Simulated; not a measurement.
# Angle-resolved view of trilayer T-CdI2, part 2 of 3

Wanted: the bands by layer, the work function or ionisation potential, and valence spectra of trilayer T-CdI2. Spin–orbit coupling is left out of the bands unless a step names it.

DFT, PBE, plane-wave PAW, default files, scalar-relativistic.

So far, gap on the k-mesh (eV): step 2 (the crystal that the slab is cut from) 2.40.

### 4. Bands by layer (continued)

A(k,E), top over k along the path and E. Zero: valence-band maximum.

Ten even steps from '_' (0.01 eV⁻¹) to '@' (2.56 eV⁻¹), each cell a mean:
```
::::::----======++++++++++++++++++++++++++++++++****++--::::
==========++++++====++++++++++====--::::::::----::::--======
..............::====::..__....--------::::::::::::::........
____________________::::::::::..________..........__________
____________________________________________________________
..........::::----::::........::::::..__________________....
::::::::::..______....::::::....__..::::::::......::--::::::
________________________________________....::::::..________
____________________________________________________________
____________________________________________________________
____________________............____________________________
..::::::::::--==++**##@@@@@@%%++==========----------::::::..
====----==++++++++****==----++####**++==------------========
....::--------++++::..........::--==================--::....
++++==========::__________________::::::::........::--==++++
====----::..__________________________::::::::::::::::--====
..........::::::::::::::::::::::::::::::......::::..........
::::::::::....______............____....::::----------::::::
____________________________________________________________
____________________________________________________________
____________________________________________________________
____________________________________________________________
```
Columns: k along the path (Å⁻¹) from 0 to 2.34; rows upwards: E (eV) from -6.51 to 6.76.

A(k,E), middle over k along the path and E. Zero: valence-band maximum.

Ten even steps from '0' (0.01 eV⁻¹) to '9' (4.25 eV⁻¹), each cell a mean:
```
222233323333333333333333333222
111112333222222221111122222211
111110012210001222222111221100
000000000022222100000111100000
000000000000000000000000000000
111111222211111121100000000011
111111000011111001111111122211
000000000000000000000111100000
000000000000000000000000000000
000000000000000000000000000000
000000000011111100000000000000
222222345679997644433333322222
222233444553234554332222233322
112333334311111233333344332211
444333321000000012222111223444
443322000000000000122211112344
111111121111111111111111111111
222221100111111100112222222222
000000000000000000000000000000
000000000000000000000000000000
000000000000000000000000000000
000000000000000000000000000000
```
Columns: k along the path (Å⁻¹) from 0 to 2.34; rows upwards: E (eV) from -6.51 to 6.76.

Peaks of A(k,E) at the labelled points: for each region the eleven nearest the zero at most, each over 6 % of that point's highest, and the highest may be left out; weight and spread sum the levels within three half widths or 0.3 eV, so near peaks share levels. Peaks of the spectral function, the first 40 of 87 rows:

```
point  weight on  E (eV)  A (1/eV)  weight near the peak  rms spread of levels (eV)
    K      total   -3.67     6.035                     3                       0.05
    K      total   -2.21     10.57                     9                      0.202
    K      total   -0.97     5.535                     4                      0.164
    K      total   -0.65     6.085                     6                      0.251
    K      total   -0.37     5.587                     4                      0.143
    K      total    2.75     2.812                     2                      0.143
    K      total    3.03     3.099                     3                      0.235
    K      total    3.29       2.8                     2                      0.145
    K      total    5.65     4.836                     4                       0.22
    K      total    6.09     5.025                     4                       0.22
    K      total    6.67     4.782                     2                          0
    K        top   -3.65     1.371                 0.663                      0.041
    K        top   -2.21     2.228                  1.79                      0.178
    K        top   -0.95     1.105                 0.961                       0.16
    K        top   -0.65     1.558                  1.24                      0.223
    K        top    3.03     0.898                 0.689                      0.204
    K        top    5.65     0.978                 1.084                      0.209
    K        top    6.09     1.659                 1.084                      0.209
    K        top    6.65     1.005                 0.408                          0
    K     middle   -3.71     1.879                 0.969                      0.059
    K     middle   -2.57     2.615                 2.278                      0.183
    K     middle   -2.21     3.243                 2.712                      0.227
    K     middle   -0.97      1.75                 0.783                      0.084
    K     middle   -0.37     1.891                 0.874                       0.07
    K     middle    2.75     0.987                 0.434                      0.036
    K     middle    3.31     1.013                 0.446                      0.036
    K     middle    5.65     1.538                 0.763                      0.128
    K     middle    6.67     1.808                 0.808                          0
    Γ      total   -3.65     2.883                     2                      0.133
    Γ      total   -3.41     3.147                     3                      0.231
    Γ      total   -3.11     2.818                     2                       0.15
    Γ      total   -1.41     2.781                     1                          0
    Γ      total   -0.85      3.84                     1                          0
    Γ      total   -0.33     16.84                    13                      0.155
    Γ      total   -0.07     15.22                    13                      0.155
    Γ      total    2.59      2.63                     2                      0.192
    Γ      total    2.97     2.787                     2                      0.192
    Γ      total    3.41     2.624                     2                      0.224
    Γ      total    4.53     6.582                     3                      0.011
    Γ        top   -3.39     0.892                 0.697                      0.202
```

The DOS has structure finer than the step of the table below, so its rows give means over 1 eV, whole bins alone (the curve runs from -13.8 to 6.96 eV). Peaks (eV: height): total -11.4: 32.8, -7.4: 91.1, -0.6: 18.7, 6.8: 15.1; I 5p -3.6: 7.65, -2.6: 6.51, -0.6: 17.9, 3.0: 3.34; Cd 4d -7.4: 89.1; I 5s -11.4: 31.2; Cd 5s -11.8: 0.585, -3.6: 4.39, 3.0: 4.51, 3.3: 3.47.

* holds the states left over by the projection beside any projected weight of its own. Table of DOS by E, zero at the valence-band maximum; means over each step; values in states/eV/cell:

```
E (eV)  total    I 5p    Cd 4d     I 5s    Cd 5s   Cd 5p*
   -13      0       0        0        0        0        0
   -12   4.81  0.0385   0.0652     4.40    0.294  0.00617
   -11   7.19  0.0341    0.215     6.87   0.0630   0.0124
   -10      0       0        0        0        0        0
    -9      0       0        0        0        0        0
    -8   7.49   0.157     7.30   0.0316  0.00289  0.00581
    -7   22.5   0.313     21.9    0.235   0.0113   0.0126
    -6      0       0        0        0        0        0
    -5      0       0        0        0        0        0
    -4   4.02    2.44   0.0473    0.114     1.39   0.0227
    -3   4.80    3.90   0.0364    0.144    0.619    0.103
    -2   8.09    7.68   0.0636   0.0272   0.0550    0.265
    -1   11.8    11.3    0.161   0.0254   0.0492    0.262
     0   7.31    7.09    0.160  0.00230  0.00916   0.0474
     1      0       0        0        0        0        0
     2  0.370   0.128   4.8e-4  0.00511    0.205   0.0310
     3   5.39    2.04  0.00387    0.102     2.77    0.478
     4  0.307  0.0904   1.4e-4  0.00981    0.120   0.0872
     5   3.17  0.0822   2.5e-4  0.00817   0.0704     3.01
     6   9.59   0.236  0.00118  0.00849   0.0724     9.27
```

This run's widths, added to any smearing of the DOS itself: Gaussian 0.6 eV, Lorentzian 0.05 eV plus 0.03 an eV of depth. The intensity by binding energy, zero at the valence-band maximum; values in % of the maximum within 13 eV:

```
binding energy (eV)  21.2 eV   60 eV  100 eV  1486.7 eV  5950 eV
               -1.0    0.891  0.0838   0.173      0.208    0.644
               -0.5     5.09   0.205   0.667      0.908     3.31
                0.0     48.2    1.36    5.64       8.08     30.8
                0.5     98.9    2.73    11.8       16.1     61.4
                1.0     77.5    1.95    9.29       12.3     47.2
                1.5     66.2    1.47    7.66       10.5     41.2
                2.0     54.1    1.25    6.22       8.83     34.6
                2.5     37.2   0.952    4.40       6.20     24.2
                3.0     25.2   0.796    3.70       4.73     19.0
                3.5     28.6    1.12    5.62       6.35     26.9
                4.0     14.3   0.805    2.98       3.45     13.8
                4.5     2.33   0.587   0.897      0.960     2.43
                5.0     1.19   0.801   0.921      0.932     1.47
                5.5     1.26    1.29    1.38       1.38     1.76
                6.0     1.99    2.52    2.60       2.59     2.92
                6.5     5.77    8.18    8.26       8.19     8.52
                7.0     35.2    51.5    51.6       51.2     51.5
                7.5     65.4    94.9    94.9       95.0     95.0
                8.0     18.2    26.0    26.1       26.3     26.7
                8.5     3.34    4.73    4.90       4.87     5.51
                9.0     1.37    1.91    2.17       2.09     3.01
                9.5    0.781    1.09    1.50       1.36     2.82
               10.0    0.514   0.762    1.53       1.25     4.00
               10.5        -   0.738    2.92       2.08     9.74
               11.0        -    1.63    11.8       7.83     43.2
               11.5        -    2.56    21.4       14.6     83.2
               12.0        -    1.12    9.31       6.62     37.9
               12.5        -   0.388    2.40       1.75     9.50
               13.0        -   0.222   0.945      0.701     3.42
               13.5        -   0.162   0.545      0.414     1.84
```

Maxima picked by a test of local sharpness, so broad peaks and shoulders can be missing; peaks within 0.45 eV of a curve's cut are left out. Valence peaks, by row:

```
photon energy (eV)  binding energy (eV)  height (% of the maximum within 13 eV)  main shell  its share (%)
              21.2                7.415                                    68.8       Cd 4d          95.03
              21.2                3.565                                   28.93        I 5p          98.55
              21.2               0.5647                                     100        I 5p          99.21
                60                7.415                                     100       Cd 4d          99.89
               100                11.46                                   21.86        I 5s          93.96
               100                7.415                                     100       Cd 4d          98.96
               100                3.565                                   5.725        I 5p          52.48
               100               0.5647                                   11.97        I 5p          90.36
              1487                11.46                                   14.84        I 5s          91.28
              1487                7.415                                     100       Cd 4d          99.02
              1487                3.565                                   6.468        I 5p          68.37
              1487               0.5147                                   16.21        I 5p          92.99
              5950                11.46                                   84.43        I 5s           97.5
              5950                7.415                                     100       Cd 4d          95.14
              5950                3.565                                   27.43        I 5p          65.01
              5950               0.5147                                   61.86        I 5p          97.66
```

From the valence-band maximum. Table of planar mean, electrostatic potential by z:

z (Å), planar mean, electrostatic potential (eV) and a bar from the least value:
```
        0       6.26 ##############################
        1       6.26 ##############################
        2       6.26 ##############################
        3       6.26 ##############################
        4       6.25 ##############################
        5       6.22 ##############################
        6       5.62 ############################
        7       0.08 #########
        8      -1.11 #####
        9      -2.28 #
       10      -1.07 #####
       11       0.14 #########
       12       3.69 #####################
       13       5.10 ##########################
       14      -0.06 #########
       15      -1.23 #####
       16      -2.57 
       17      -1.16 #####
       18       0.06 #########
       19       4.63 ########################
       20       4.51 ########################
       21       0.08 #########
       22      -1.12 #####
       23      -2.53 
       24      -1.17 #####
       25      -0.02 #########
       26       5.30 ###########################
       27       6.21 ##############################
       28       6.25 ##############################
       29       6.26 ##############################
       30       6.26 ##############################
       31       6.26 ##############################
```

Window up to 7.0 eV. Shell moments, by row:

```
element  shell  occupied states an atom  centre of occupied part (eV)  rms width of occupied part (eV)  centre up to the window's top (eV)  rms width up to the window's top (eV)
      I     5s                    1.975                        -11.17                             1.48                                 -11                                  2.143
      I     5p                    5.489                        -1.575                            1.366                              -1.178                                  1.933
     Cd     5s                   0.8317                        -4.672                            2.936                             -0.2282                                  4.366
     Cd    5p*                   0.2457                        -2.062                            1.936                               5.818                                  1.725
     Cd     4d                    9.993                        -7.348                           0.8808                              -7.345                                 0.8981
```

The spectra weight each projected shell by its atomic cross section (Dirac–Hartree–Slater) and angular factor, for unpolarised light with the analyser at 90° from the beam. Broadening, on top of any smearing of the DOS itself: a Gaussian of 0.6 eV and a Lorentzian of 0.05 eV plus 0.03 times the binding energy (full widths), Fermi edge at 300 K. Each atom is damped by exp[−depth/(λ cos θ)], θ = 60° from the normal, λ from the universal curve. Curves are cut 10 eV under the photon energy, above any shell that the free atom's threshold puts out of reach, or at the lower edge of the window: 10.4 eV at 21.2 eV, 13.9 eV at 60 eV, 13.9 eV at 100 eV, 13.9 eV at 1486.7 eV and 13.9 eV at 5950 eV. A star in tables and legends marks shells that hold the states left over by the projection (0.9 % of the filled ones), a stand-in for orbitals that the files don't project on. Dipole terms alone, which is rough above 3 keV; no background, satellites or final-state effects.

Share of each shell in the spectrum's area (%), by photon energy:

```
shell  21.2 eV  60 eV  100 eV  1486.7 eV  5950 eV
 I 5s      0.0    1.7    16.8       11.0     29.4
 I 5p     77.8    3.6    16.3       23.0     40.7
Cd 5s      0.0    0.1     1.2        0.9      2.3
Cd 4d     22.1   94.5    65.7       65.0     27.5
```

Regions along c: top from 22.0 to 28.6 Å, middle from 13.5 to 18.7 Å.

States with weight above 0.08 nearest the zero at K of the zone, within the window kept, -3.9 to 6.8 eV (levels that the program groups as degenerate share a row):

```
E (eV)  weight, total  weight, top  weight, middle
 -2.58           2.00         0.21            0.98
 -2.39           2.00         0.58            0.04
 -2.23           1.00         0.13            0.50
 -2.19           2.00         0.44            0.75
 -2.08           1.00         0.28            0.01
 -1.95           1.00         0.15            0.43
 -0.98           2.00         0.37            0.73
 -0.65           2.00         0.59            0.06
 -0.36           2.00         0.28            0.82
  2.73           1.00         0.16            0.43
```

States with weight above 0.08 nearest the zero at Γ of the zone, within the window kept, -3.9 to 6.8 eV (levels that the program groups as degenerate share a row):

```
E (eV)  weight, total  weight, top  weight, middle
 -1.41           1.00         0.18            0.31
 -0.89           1.00         0.29            0.04
 -0.40           2.00         0.12            1.19
 -0.36           1.00         0.15            0.37
 -0.34           2.00         0.42            0.09
 -0.29           2.00         0.41            0.64
 -0.11           2.00         0.40            1.00
 -0.04           2.00         0.59            0.05
  0.00           2.00         0.29            0.79
  2.59           1.00         0.19            0.35
```

States with weight above 0.08 nearest the zero at M of the zone, within the window kept, -3.9 to 6.8 eV (levels that the program groups as degenerate share a row):

```
E (eV)  weight, total  weight, top  weight, middle
 -1.46           1.00         0.09            0.57
 -1.36           1.00         0.28            0.01
 -1.32           1.00         0.20            0.35
 -1.29           1.00         0.20            0.37
 -0.66           1.00         0.16            0.34
 -0.51           1.00         0.30            0.04
 -0.48           1.00         0.17            0.38
 -0.40           1.00         0.15            0.48
 -0.26           1.00         0.28            0.01
 -0.16           1.00         0.14            0.44
```

The largest force component on a free atom is 0.098 eV/Å. The relaxation held a dispersion term that this run leaves out, so the two needn't agree; the term doesn't enter the levels.

Measured cost of the runs behind these results (CdI2, cutoff 420 eV), all on 4 threads of Arm Neoverse V2, shared host:

| run | level | atoms | k-mesh | dense mesh | wall time |
| --- | --- | --- | --- | --- | --- |
| SCF and DOS | PBE | 3 | 6×6×4 | 12×12×6 | 5.4 s |
| relaxation of atoms | PBE+D3(BJ) | 9 | 6×6×1 | – | 17 s |
| SCF, states at listed k-points and DOS | PBE | 9 | 6×6×1 | – | 34 s |

(Part 2 of 3 ends here.)

[Logs are printed without paths, hosts, clocks, repeated set-up lines and the standing remarks that a program may print on its own settings, such as how far it seeks lower states.]

[Hosts, paths, dates, database ids (printed as entryN), source tags and the programs' standing remarks are cut or masked in the printed files.]

[Maps of the electrostatic potential energy from the program leave out the sawtooth potential of an applied field or a dipole correction, so their vacuum need not be flat; work functions include it.]
